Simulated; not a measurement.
## V_N-Sr_Al in AlN (P6_3mc), charge 0

Wanted: the geometry of V_N-Sr_Al at charge 0 in AlN (P6_3mc), and the states that it brings. We take a cell of 72 host atoms with 1 site emptied and Sr put on another atom's site.

Calculated with an electronic-structure code; plane-wave PAW DFT, r2SCAN; relaxation and single points of a defect supercell.

### 1. Starting point

The cell holds 71 atoms: 35 Al, 35 N and 1 Sr. Its edges and angles: a = 9.320 Å, b = 9.320 Å, c = 9.956 Å, α = 90.0°, β = 90.0°, γ = 120.0°. It derives from AlN (space group P6_3mc). Nearest the centre at fractional (0.667, 0.500, 0.470): Sr57 at 0.94 Å, Al33 at 2.37 Å, N63 at 2.37 Å, Al26 at 2.39 Å, N66 at 2.39 Å, N58 at 2.39 Å, Al34 at 2.39 Å, N59 at 2.92 Å.

As a file:

```xyz
71
Lattice="9.3196 0.0000 0.0000 -4.6598 8.0710 0.0000 0.0000 0.0000 9.9565" Properties=species:S:1:pos:R:3 pbc="T T T"
Al    1.5533    0.8968    2.4852
Al    0.0000    1.7936    4.9743
N     1.5533    0.8968    4.3848
N     0.0000    1.7936    1.8957
Al    1.5533    0.8968    7.4634
Al    0.0000    1.7936    9.9525
N     1.5533    0.8968    9.3631
N     0.0000    1.7936    6.8739
Al    0.0000    3.5871    2.4852
Al   -1.5533    4.4839    4.9743
N     0.0000    3.5871    4.3848
N    -1.5533    4.4839    1.8957
Al    0.0000    3.5871    7.4634
Al   -1.5533    4.4839    9.9525
N     0.0000    3.5871    9.3631
N    -1.5533    4.4839    6.8739
Al   -1.5533    6.2774    2.4852
Al   -3.1065    7.1742    4.9743
N    -1.5533    6.2774    4.3848
N    -3.1065    7.1742    1.8957
Al   -1.5533    6.2774    7.4634
Al   -3.1065    7.1742    9.9525
N    -1.5533    6.2774    9.3631
N    -3.1065    7.1742    6.8739
Al    4.6598    0.8968    2.4852
Al    3.1065    1.7936    4.9743
N     4.6598    0.8968    4.3848
N     3.1065    1.7936    1.8957
Al    4.6598    0.8968    7.4634
Al    3.1065    1.7936    9.9525
N     4.6598    0.8968    9.3631
N     3.1065    1.7936    6.8739
Al    3.1065    3.5871    2.4852
Al    1.5533    4.4839    4.9743
N     1.5533    4.4839    1.8957
Al    3.1065    3.5871    7.4634
Al    1.5533    4.4839    9.9525
N     3.1065    3.5871    9.3631
N     1.5533    4.4839    6.8739
Al    1.5533    6.2774    2.4852
Al    0.0000    7.1742    4.9743
N     1.5533    6.2774    4.3848
N     0.0000    7.1742    1.8957
Al    1.5533    6.2774    7.4634
Al    0.0000    7.1742    9.9525
N     1.5533    6.2774    9.3631
N     0.0000    7.1742    6.8739
Al    7.7663    0.8968    2.4852
Al    6.2130    1.7936    4.9743
N     7.7663    0.8968    4.3848
N     6.2130    1.7936    1.8957
Al    7.7663    0.8968    7.4634
Al    6.2130    1.7936    9.9525
N     7.7663    0.8968    9.3631
N     6.2130    1.7936    6.8739
Al    6.2130    3.5871    2.4852
Sr    4.6598    4.4839    4.9743
N     6.2130    3.5871    4.3848
N     4.6598    4.4839    1.8957
Al    6.2130    3.5871    7.4634
Al    4.6598    4.4839    9.9525
N     6.2130    3.5871    9.3631
N     4.6598    4.4839    6.8739
Al    4.6598    6.2774    2.4852
Al    3.1065    7.1742    4.9743
N     4.6598    6.2774    4.3848
N     3.1065    7.1742    1.8957
Al    4.6598    6.2774    7.4634
Al    3.1065    7.1742    9.9525
N     4.6598    6.2774    9.3631
N     3.1065    7.1742    6.8739
```

The host's dielectric constants go in as inputs: (4.49, 4.49, 4.72) for the electrons alone, (8.15, 8.15, 9.65) with the ions, computed on the host (DFPT, PBEsol, on the r2SCAN cell), and a cell off the functional's own equilibrium shifts the ionic part.

The cell's shortest repeat is 9.3 Å.

The total moment is held at 2 μB.

### 2. Relaxing the atoms, r2SCAN

Random displacements of about 0.05 Å break the site symmetry at the start, so that the relaxation can reach a distorted minimum if there is one. Forces are taken at one point at (¼, ¼, ¼). The moment is locked at 2 μB to get this spin state; other moments, where tried, are runs of their own.

Input file q0_M2.relax/input.yaml:

```yaml
crystal:
  lattice:
    - [9.31956554, 9.0e-08, 0.0]
    - [-4.65978284, 8.07098046, 0.0]
    - [0.0, 0.0, 9.95647772]
  atoms:
    - { symbol: Al, position: [0.22222222, 0.11111111, 0.24960167] }
    - { symbol: Al, position: [0.11111111, 0.22222222, 0.49960167] }
    - { symbol: "N", position: [0.22222222, 0.11111111, 0.44039833] }
    - { symbol: "N", position: [0.11111111, 0.22222222, 0.19039833] }
    - { symbol: Al, position: [0.22222222, 0.11111111, 0.74960167] }
    - { symbol: Al, position: [0.11111111, 0.22222222, 0.99960167] }
    - { symbol: "N", position: [0.22222222, 0.11111111, 0.94039833] }
    - { symbol: "N", position: [0.11111111, 0.22222222, 0.69039833] }
    - { symbol: Al, position: [0.22222222, 0.44444444, 0.24960167] }
    - { symbol: Al, position: [0.11111111, 0.55555556, 0.49960167] }
    - { symbol: "N", position: [0.22222222, 0.44444444, 0.44039833] }
    - { symbol: "N", position: [0.11111111, 0.55555556, 0.19039833] }
    - { symbol: Al, position: [0.22222222, 0.44444444, 0.74960167] }
    - { symbol: Al, position: [0.11111111, 0.55555556, 0.99960167] }
    - { symbol: "N", position: [0.22222222, 0.44444444, 0.94039833] }
    - { symbol: "N", position: [0.11111111, 0.55555556, 0.69039833] }
    - { symbol: Al, position: [0.22222222, 0.77777778, 0.24960167] }
    - { symbol: Al, position: [0.11111111, 0.88888889, 0.49960167] }
    - { symbol: "N", position: [0.22222222, 0.77777778, 0.44039833] }
    - { symbol: "N", position: [0.11111111, 0.88888889, 0.19039833] }
    - { symbol: Al, position: [0.22222222, 0.77777778, 0.74960167] }
    - { symbol: Al, position: [0.11111111, 0.88888889, 0.99960167] }
    - { symbol: "N", position: [0.22222222, 0.77777778, 0.94039833] }
    - { symbol: "N", position: [0.11111111, 0.88888889, 0.69039833] }
    - { symbol: Al, position: [0.55555556, 0.11111111, 0.24960167] }
    - { symbol: Al, position: [0.44444444, 0.22222222, 0.49960167] }
    - { symbol: "N", position: [0.55555556, 0.11111111, 0.44039833] }
    - { symbol: "N", position: [0.44444444, 0.22222222, 0.19039833] }
    - { symbol: Al, position: [0.55555556, 0.11111111, 0.74960167] }
    - { symbol: Al, position: [0.44444444, 0.22222222, 0.99960167] }
    - { symbol: "N", position: [0.55555556, 0.11111111, 0.94039833] }
    - { symbol: "N", position: [0.44444444, 0.22222222, 0.69039833] }
    - { symbol: Al, position: [0.55555556, 0.44444444, 0.24960167] }
    - { symbol: Al, position: [0.44444444, 0.55555556, 0.49960167] }
    - { symbol: "N", position: [0.44444444, 0.55555556, 0.19039833] }
    - { symbol: Al, position: [0.55555556, 0.44444444, 0.74960167] }
    - { symbol: Al, position: [0.44444444, 0.55555556, 0.99960167] }
    - { symbol: "N", position: [0.55555556, 0.44444444, 0.94039833] }
    - { symbol: "N", position: [0.44444444, 0.55555556, 0.69039833] }
    - { symbol: Al, position: [0.55555556, 0.77777778, 0.24960167] }
    - { symbol: Al, position: [0.44444444, 0.88888889, 0.49960167] }
    - { symbol: "N", position: [0.55555556, 0.77777778, 0.44039833] }
    - { symbol: "N", position: [0.44444444, 0.88888889, 0.19039833] }
    - { symbol: Al, position: [0.55555556, 0.77777778, 0.74960167] }
    - { symbol: Al, position: [0.44444444, 0.88888889, 0.99960167] }
    - { symbol: "N", position: [0.55555556, 0.77777778, 0.94039833] }
    - { symbol: "N", position: [0.44444444, 0.88888889, 0.69039833] }
    - { symbol: Al, position: [0.88888889, 0.11111111, 0.24960167] }
    - { symbol: Al, position: [0.77777778, 0.22222222, 0.49960167] }
    - { symbol: "N", position: [0.88888889, 0.11111111, 0.44039833] }
    - { symbol: "N", position: [0.77777778, 0.22222222, 0.19039833] }
    - { symbol: Al, position: [0.88888889, 0.11111111, 0.74960167] }
    - { symbol: Al, position: [0.77777778, 0.22222222, 0.99960167] }
    - { symbol: "N", position: [0.88888889, 0.11111111, 0.94039833] }
    - { symbol: "N", position: [0.77777778, 0.22222222, 0.69039833] }
    - { symbol: Al, position: [0.88888889, 0.44444444, 0.24960167] }
    - { symbol: Sr, position: [0.77777778, 0.55555556, 0.49960167] }
    - { symbol: "N", position: [0.88888889, 0.44444444, 0.44039833] }
    - { symbol: "N", position: [0.77777778, 0.55555556, 0.19039833] }
    - { symbol: Al, position: [0.88888889, 0.44444444, 0.74960167] }
    - { symbol: Al, position: [0.77777778, 0.55555556, 0.99960167] }
    - { symbol: "N", position: [0.88888889, 0.44444444, 0.94039833] }
    - { symbol: "N", position: [0.77777778, 0.55555556, 0.69039833] }
    - { symbol: Al, position: [0.88888889, 0.77777778, 0.24960167] }
    - { symbol: Al, position: [0.77777778, 0.88888889, 0.49960167] }
    - { symbol: "N", position: [0.88888889, 0.77777778, 0.44039833] }
    - { symbol: "N", position: [0.77777778, 0.88888889, 0.19039833] }
    - { symbol: Al, position: [0.88888889, 0.77777778, 0.74960167] }
    - { symbol: Al, position: [0.77777778, 0.88888889, 0.99960167] }
    - { symbol: "N", position: [0.88888889, 0.77777778, 0.94039833] }
    - { symbol: "N", position: [0.77777778, 0.88888889, 0.69039833] }
  host:
    repeats: [3, 3, 2]
    atoms:
      - { symbol: Al, position: [0.66666667, 0.33333333, 0.49920333] }
      - { symbol: Al, position: [0.33333333, 0.66666667, 0.99920333] }
      - { symbol: "N", position: [0.66666667, 0.33333333, 0.88079667] }
      - { symbol: "N", position: [0.33333333, 0.66666667, 0.38079667] }
basis:
  ecutwfc: 500
  xc_grid: 2
hamiltonian:
  xc: r2scan
  pseudopotentials: { kind: paw, paw: { folder: soft_1 } }
kpoints:
  mp_grid: { grid: [1, 1, 1], shift: [0.25, 0.25, 0.25] }
magnetization:
  spin_polarized: true
  initial_magnetization: 2
  spin_locking: { lock_magnetization: hard }
scf:
  occupations: { method: fixed }
  max_iter: 60
output:
  forces: true
  charged_corrections:
    epsilon: [4.49, 4.49, 4.72]
    static_epsilon: [8.15, 8.15, 9.65]
    defect_position: [0.666667, 0.5, 0.47]
relax:
  f_tol: 0.02
  max_steps: 80
  random_displacement: { amplitude: 0.05, seed: 8854 }
checkpoint:
  write: "../q0_M2.relax.run"
  compress: false
  write_wavefunctions: true
  write_every: 100000
```

Command:

```console
dft run input.yaml --threads 4 --pin off --max-ram 15073MiB --backend cpu --events-out ev --progress --plain --runs-dir out
```

Numbers of over 12 decimals in the logs are rounded to 6 here.

The log of the run:

```text
[... repeated set-up lines and file paths are left out, and long positions are rounded to six places ...]
Warning: This run holds its total moment fixed (magnetization.spin_locking.lock_magnetization: hard) and mixes its density by anderson or broyden (scf.mixing.algorithm, typed or taken by auto). [...]
Engine: dft, aarch64-unknown-linux-gnu
Pseudopotentials: kind: paw
Pseudopotential: Al, paw, valence charge 3, recommended cutoff 500 eV (meta_gga), soft_1/Al.paw
Pseudopotential: N, paw, valence charge 5, recommended cutoff 500 eV (meta_gga), soft_1/N.paw
Pseudopotential: Sr, paw, valence charge 10, recommended cutoff 500 eV (meta_gga), soft_1/Sr.paw
Functional definition: r2SCAN
  parameter k0 = 0.174
  parameter k1 = 0.065
  parameter a1 = 4.9479
  exchange = r2scan_x(k0 = k0, k1 = k1, a1 = a1)
  correlation = r2scan_c
Crystal: 71 atoms, lattice volume = 748.907 Å³
Basis set: ecut = 500 eV, 18913 PW (Γ), exchange–correlation on 144×144×150 points (8 copies of the dense FFT grid, shifted against one another)
Bands: 217, of which v1, the nominal top of the filled ones, is band 145 counted from 1 (144 counted from 0)
Symmetry: 1 space group operations
k-points: 1
Non-local potential: Al, projectors of the file, l = 0: 2, l = 1: 2, l = 2: 1
Non-local potential: N, projectors of the file, l = 0: 2, l = 1: 2, l = 2: 1
Non-local potential: Sr, projectors of the file, l = 0: 3, l = 1: 2, l = 2: 2
PAW form: soft (Blöchl's): semilocal exchange-correlation on the pseudo side does not see the compensation charge
PAW frozen core: Al, regenerated for the run's functional (the file was generated under x = pbe(κ = 0.804, μ = 0.219515), c = pbe(β = 0.066725))
PAW frozen core: N, regenerated for the run's functional (the file was generated under x = pbe(κ = 0.804, μ = 0.219515), c = pbe(β = 0.066725))
PAW frozen core: Sr, regenerated for the run's functional (the file was generated under x = pbe(κ = 0.804, μ = 0.219515), c = pbe(β = 0.066725))
PAW one-centre angular grid: Al, 302 points (default); XC on 160 Gauss nodes
PAW one-centre angular grid: N, 302 points (default); XC on 160 Gauss nodes
PAW one-centre angular grid: Sr, 302 points (default); XC on 160 Gauss nodes
Initial density: superposition of atomic densities (chi_scale 0.1, normalization cell, long waves kept (reshape's long-wave potential 0.39 eV rms))
Starting moments: Σ|m| = 2 μB on 71 of 71 sites
Initial wavefunctions: pseudopotential atomic-orbital guess
Functional: x = r2scan, c = r2scan; τ floored in thin density (d = 2e-4 eV/Å³)
SCF iter   1: F=—  HF=-36080.508407 eV  |F-HF|=—  |Δ(HF+E_count)|=         —  Δρ=6.69e-2 (↑6.64e-2 ↓6.69e-2)  dr2=1.81e2  dr2_τ=4.88e0  dr2_m=1.84e-1  M=2.000 μB ∫|m|=2.010 μB  β_m=1.20  ethr=3.10e-3  ⟨swp⟩=6.0  Hψ=1708  notcnv=0  defer=138
preconditioner: auto → Resta (q_TF=auto, 2.329 Å⁻¹)  ε∞=3.3  [insulator: Δε(μ)=0.186 eV  Ē_g=14.916 eV  n_scr=156 (ndim 8)  ℏωp=22.8 eV  f_vac=0.000  ε∞_Penn≈3.3]
spin=Collinear: Resta preconditioning applied to the charge; magnetization (m = ρ↑ − ρ↓) channel mixes plain (no charge-response kernel on spin).
SCF iter   2: F=—  HF=-36045.396107 eV  |F-HF|=—  |Δ(HF+E_count)|=    3.51e1  Δρ=3.52e-2 (↑3.51e-2 ↓3.52e-2)  dr2=5.45e1  dr2_τ=3.55e-1  dr2_m=7.61e-3  M=2.000 μB ∫|m|=2.136 μB  β_m=1.20  ethr=3.10e-3  ⟨swp⟩=4.0  Hψ=762  notcnv=0  defer=140  κ⁻¹=1.0e0(r=1)
SCF iter   3: F=—  HF=-36038.188856 eV  |F-HF|=—  |Δ(HF+E_count)|=    7.21e0  Δρ=1.75e-2 (↑1.75e-2 ↓1.75e-2)  dr2=6.54e0  dr2_τ=7.23e-2  dr2_m=7.47e-3  M=2.000 μB ∫|m|=2.144 μB  β_m=1.20  ethr=3.10e-3  ⟨swp⟩=3.5  Hψ=761  notcnv=0  defer=139  κ⁻¹=6.7e-2(r=2)
SCF iter   4: F=—  HF=-36038.615837 eV  |F-HF|=—  |Δ(HF+E_count)|=   4.27e-1  Δρ=1.16e-2 (↑1.15e-2 ↓1.16e-2)  dr2=2.23e0  dr2_τ=2.96e-2  dr2_m=2.12e-3  M=2.000 μB ∫|m|=2.133 μB  β_m=1.20  ethr=2.25e-3  ⟨swp⟩=2.5  Hψ=462  notcnv=0  defer=139  κ⁻¹=8.5e-3(r=3)
SCF iter   5: F=—  HF=-36038.728685 eV  |F-HF|=—  |Δ(HF+E_count)|=   1.13e-1  Δρ=3.18e-3 (↑3.18e-3 ↓2.87e-3)  dr2=2.61e-1  dr2_τ=2.22e-3  dr2_m=2.92e-3  M=2.000 μB ∫|m|=2.133 μB  β_m=1.20  ethr=7.70e-4  ⟨swp⟩=3.0  Hψ=525  notcnv=0  defer=140  κ⁻¹=5.6e-4(r=4)
SCF iter   6: F=—  HF=-36038.745294 eV  |F-HF|=—  |Δ(HF+E_count)|=   1.66e-2  Δρ=2.08e-3 (↑2.08e-3 ↓1.67e-3)  dr2=1.39e-1  dr2_τ=6.60e-4  dr2_m=1.10e-3  M=2.000 μB ∫|m|=2.117 μB  β_m=1.20  ethr=9.00e-5  ⟨swp⟩=3.0  Hψ=673  notcnv=0  defer=140  κ⁻¹=3.1e-4(r=5)
SCF iter   7: F=—  HF=-36038.737880 eV  |F-HF|=—  |Δ(HF+E_count)|=   7.41e-3  Δρ=1.51e-3 (↑1.51e-3 ↓1.30e-3)  dr2=8.90e-2  dr2_τ=1.77e-4  dr2_m=3.11e-4  M=2.000 μB ∫|m|=2.116 μB  β_m=1.20  ethr=4.79e-5  ⟨swp⟩=3.5  Hψ=526  notcnv=0  defer=140  κ⁻¹=7.3e-5(r=6)
SCF iter   8: F=—  HF=-36038.719865 eV  |F-HF|=—  |Δ(HF+E_count)|=   1.80e-2  Δρ=8.29e-4 (↑6.45e-4 ↓8.29e-4)  dr2=1.92e-2  dr2_τ=8.69e-5  dr2_m=5.02e-4  M=2.000 μB ∫|m|=2.121 μB  β_m=1.20  ethr=3.07e-5  ⟨swp⟩=3.5  Hψ=526  notcnv=0  defer=140  κ⁻¹=3.4e-5(r=7)
SCF iter   9: F=—  HF=-36038.726925 eV  |F-HF|=—  |Δ(HF+E_count)|=   7.06e-3  Δρ=6.84e-4 (↑6.84e-4 ↓3.69e-4)  dr2=6.61e-3  dr2_τ=4.38e-5  dr2_m=1.20e-3  M=2.000 μB ∫|m|=2.116 μB  β_m=1.20  ethr=6.63e-6  ⟨swp⟩=3.0  Hψ=597  notcnv=0  defer=140  κ⁻¹=2.8e-5(r=8)
[...]
relax step   5: F+E_penalty+E_count = -36046.40491118 eV  Δ(F+E_penalty+E_count) = -1.572e-1 eV  max|allowed force component| = 2.396e-1 eV/Å  Δτ_max = 0.0838 Å  (13 SCF iters, accepted)
relax step   6: F+E_penalty+E_count = -36046.38553652 eV  Δ(F+E_penalty+E_count) = +1.937e-2 eV  max|allowed force component| = 2.989e-1 eV/Å  Δτ_max = 0.0664 Å  (9 SCF iters, dr2 threshold 3.59e-6 eV, rejected (line search))
relax step   7: F+E_penalty+E_count = -36046.41105397 eV  Δ(F+E_penalty+E_count) = -6.143e-3 eV  max|allowed force component| = 6.653e-2 eV/Å  Δτ_max = 0.0254 Å  (11 SCF iters, accepted)
relax step   8: F+E_penalty+E_count = -36046.40954423 eV  Δ(F+E_penalty+E_count) = +1.510e-3 eV  max|allowed force component| = 1.018e-1 eV/Å  Δτ_max = 0.0255 Å  (10 SCF iters, rejected (line search))
[...]
relax step   9: F+E_penalty+E_count = -36046.41168120 eV  Δ(F+E_penalty+E_count) = -6.272e-4 eV  max|allowed force component| = 1.093e-2 eV/Å  Δτ_max = 0.0081 Å  (9 SCF iters, accepted)
NSCF: frozen V_eff on 1 k-points
the band table was solved once a step of the walk had ended and its energy, with any forces and stress, was formed, with the checks that follow a solve (2439 applications of the Hamiltonian). They found nothing against the state; [...]
iter 1 solved again at ethr=1.60e-11 eV; its pass at ethr=3.10e-3 eV (dr2=4.65e-8 eV) is discarded
SCF iter   1: F=—  HF=-36046.411681 eV  |F-HF|=—  |Δ(HF+E_count)|=         —  Δρ=1.50e-6 (↑1.50e-6 ↓1.42e-6)  dr2=4.65e-8  dr2_τ=4.36e-10  dr2_m=6.47e-10  M=2.000 μB ∫|m|=2.110 μB  β_m=1.20  ethr=1.60e-11  ⟨swp⟩=1.0  Hψ=1208  notcnv=0
SCF iter   2: F=-36046.411681 eV  HF=-36046.411681 eV  |F-HF|=1.22e-8  |Δ(HF+E_count)|=   1.44e-8  Δρ=1.12e-6 (↑1.12e-6 ↓1.06e-6)  dr2=2.91e-8  dr2_τ=2.02e-10  dr2_m=7.88e-11  M=2.000 μB ∫|m|=2.110 μB  ethr=1.60e-11  ⟨swp⟩=3.0  Hψ=879  notcnv=0
SCF 10 converged in 2 iterations: F = -36046.411681 eV  dr2 = 2.91e-8
NSCF: frozen V_eff on 1 k-points
the band table was solved once a step of the walk had ended and its energy, with any forces and stress, was formed, with the checks that follow a solve (1593 applications of the Hamiltonian). They found nothing against the state; [...]
SCF converged after 2 iterations
Stability not checked: this state was not tested for a lower state beside it, because the mixer in use, unlike msr1, does not test its closes by its own steps (another_mixer; see scf.mixing.algorithm and scf.lower_state_search)
Magnetization: 2.0000 μB (146.0000 up, 144.0000 down)
Absolute magnetization: 2.1174 μB (∫|ρ↑−ρ↓|, with the PAW one-centre terms)
Spin contamination: 0.0076 ħ² per cell (⟨S²⟩ above its minimum at these occupations)
Per-site moments (μB) at R_I (Å): [(-9.613286693724075e-5, 0.776244), (-9.518142716856968e-5, 0.775894), (0.043215, 0.751546), [... 68 left out ...]
Free energy (F): -36046.411681 eV
Harris-Foulkes:  -36046.411681 eV  (|F-HF|=1.22e-8)
Internal energy: -36046.411681 eV  (E = F + TS)
E sigma→0 (E₀):  -36046.411681 eV
Fermi energy:    10.241271 (↑ 10.369694, ↓ 7.507007) eV
--- Per-component energies (eV) ---
  E_band       = 362.984452
  E_kinetic    = 5779.773440
  E_local      = -8051.699503  (includes V_loc(G=0)·N_el)
  E_nonlocal   = 1764.116992
  E_hartree    = 2928.080098
  E_xc         = -3542.986932
  E_vxc        = -4307.456885  (∫ρ·V_xc dr)
  E_paw        = -23888.807890  (= ΣΔE_a)
  E_vpaw       = -907.499965  (= ΣTr[D̂ρ^β])
  E_aug_tail   = 0.000286  (compensation charges beyond the density's cutoff)
  E_vtau       = 229.589913  (kinetic-family band-sum trace: ∫τ·v_τ [+ j·A + Jᵃ·Aᵃ] dr)
  E_ewald      = -11031.603584
  E_core_change = -3.284588  (= ΣΔE_core)
  E_smearing   = -0.000000  (= −TS)
  E_closure    = 0.000000  (closes the sum)
  Σ components = -36046.411681   (vs F -36046.411681, Δ=0.00e0)
--- Forces (eV/Å), atoms counted from 1 ---
  atom   1  Al     0.00113245    -0.00105934     0.00066029
  atom   2  Al     0.00299591     0.00133410    -0.00114920
  [... 23 atoms left out ...]
  atom  26  Al    -0.00058578    -0.00133983     0.00084055
  [... 6 atoms left out ...]
  atom  33  Al     0.00035152     0.00731191    -0.01075394
  atom  34  Al    -0.00348246     0.00028538    -0.00337548
  [... 1 atom left out ...]
  atom  36  Al     0.00024616    -0.00051339     0.00150635
  [... 20 atoms left out ...]
  atom  57  Sr     0.00602414    -0.00691713     0.00419109
  atom  58  N      0.00095312    -0.00101449    -0.00129473
  atom  59  N      0.00042791    -0.00258314     0.00244131
  [... 3 atoms left out ...]
  atom  63  N     -0.00339889     0.00024012    -0.00186333
  atom  64  Al    -0.00134061    -0.00360627     0.00148767
  [... 1 atom left out ...]
  atom  66  N     -0.00227239     0.00458834    -0.00230755
  [... 5 atoms left out ...]
  max |Σ_I F_I| component: 1.08e-2 eV/Å
--- Band table (eV) ---
  k-point 0 ↑: bands = ["-25.7245", "-8.6898", "-8.5162", "-8.4703", [... 209 left out ...] "17.8988", "17.9690", "18.0362", "18.1066"]
  k-point 0 ↓: bands = ["-25.5904", "-8.6638", "-8.4750", "-8.4070", [... 209 left out ...] "17.9533", "17.9972", "18.0839", "18.1779"]
--- Relaxed structure (9 steps of the walk, 6 accepted, 0 SCFs on fresh bases) ---
  F+E_penalty+E_count = -36046.41168120 eV   max|allowed force component| = 1.093e-2 eV/Å
  atoms:
    - { symbol: Al, position: [0.223252, 0.112716, 0.250035] }
    - { symbol: Al, position: [0.109501, 0.220686, 0.498446] }
    [... 23 atoms left out ...]
    - { symbol: Al, position: [0.428437, 0.205266, 0.515543] }
    [... 6 atoms left out ...]
    - { symbol: Al, position: [0.553448, 0.451330, 0.215264] }
    - { symbol: Al, position: [0.431667, 0.555327, 0.503993] }
    [... 1 atom left out ...]
    - { symbol: Al, position: [0.552401, 0.441196, 0.757255] }
    [... 20 atoms left out ...]
    - { symbol: Sr, position: [0.732318, 0.530925, 0.477283] }
    - { symbol: N, position: [0.904874, 0.430457, 0.428653] }
    - { symbol: N, position: [0.783790, 0.558932, 0.187569] }
    [... 3 atoms left out ...]
    - { symbol: N, position: [0.774255, 0.552725, 0.717614] }
    - { symbol: Al, position: [0.894194, 0.786005, 0.245087] }
    [... 1 atom left out ...]
    - { symbol: N, position: [0.903984, 0.807368, 0.429598] }
    [... 5 atoms left out ...]
```

Run time: 4.9 min. Hardware: 4 threads of Arm Neoverse V2, shared host; peak memory 2.7 GiB; 19 min of CPU time.

[end of part 1 of 2]

[Logs are printed without paths, hosts, clocks, repeated set-up lines and the standing remarks that a program may print on its own settings, such as how far it seeks lower states.]

[Hosts, paths, dates, database ids (printed as entryN), source tags and the programs' standing remarks are cut or masked in the printed files.]

[A defect's name tells the site on which it was built; relaxed atoms can leave that site.]

[For some hosts the program warned that the k-mesh of the response run may be too coarse for force constants and the static dielectric constant; such warnings are not shown here.]
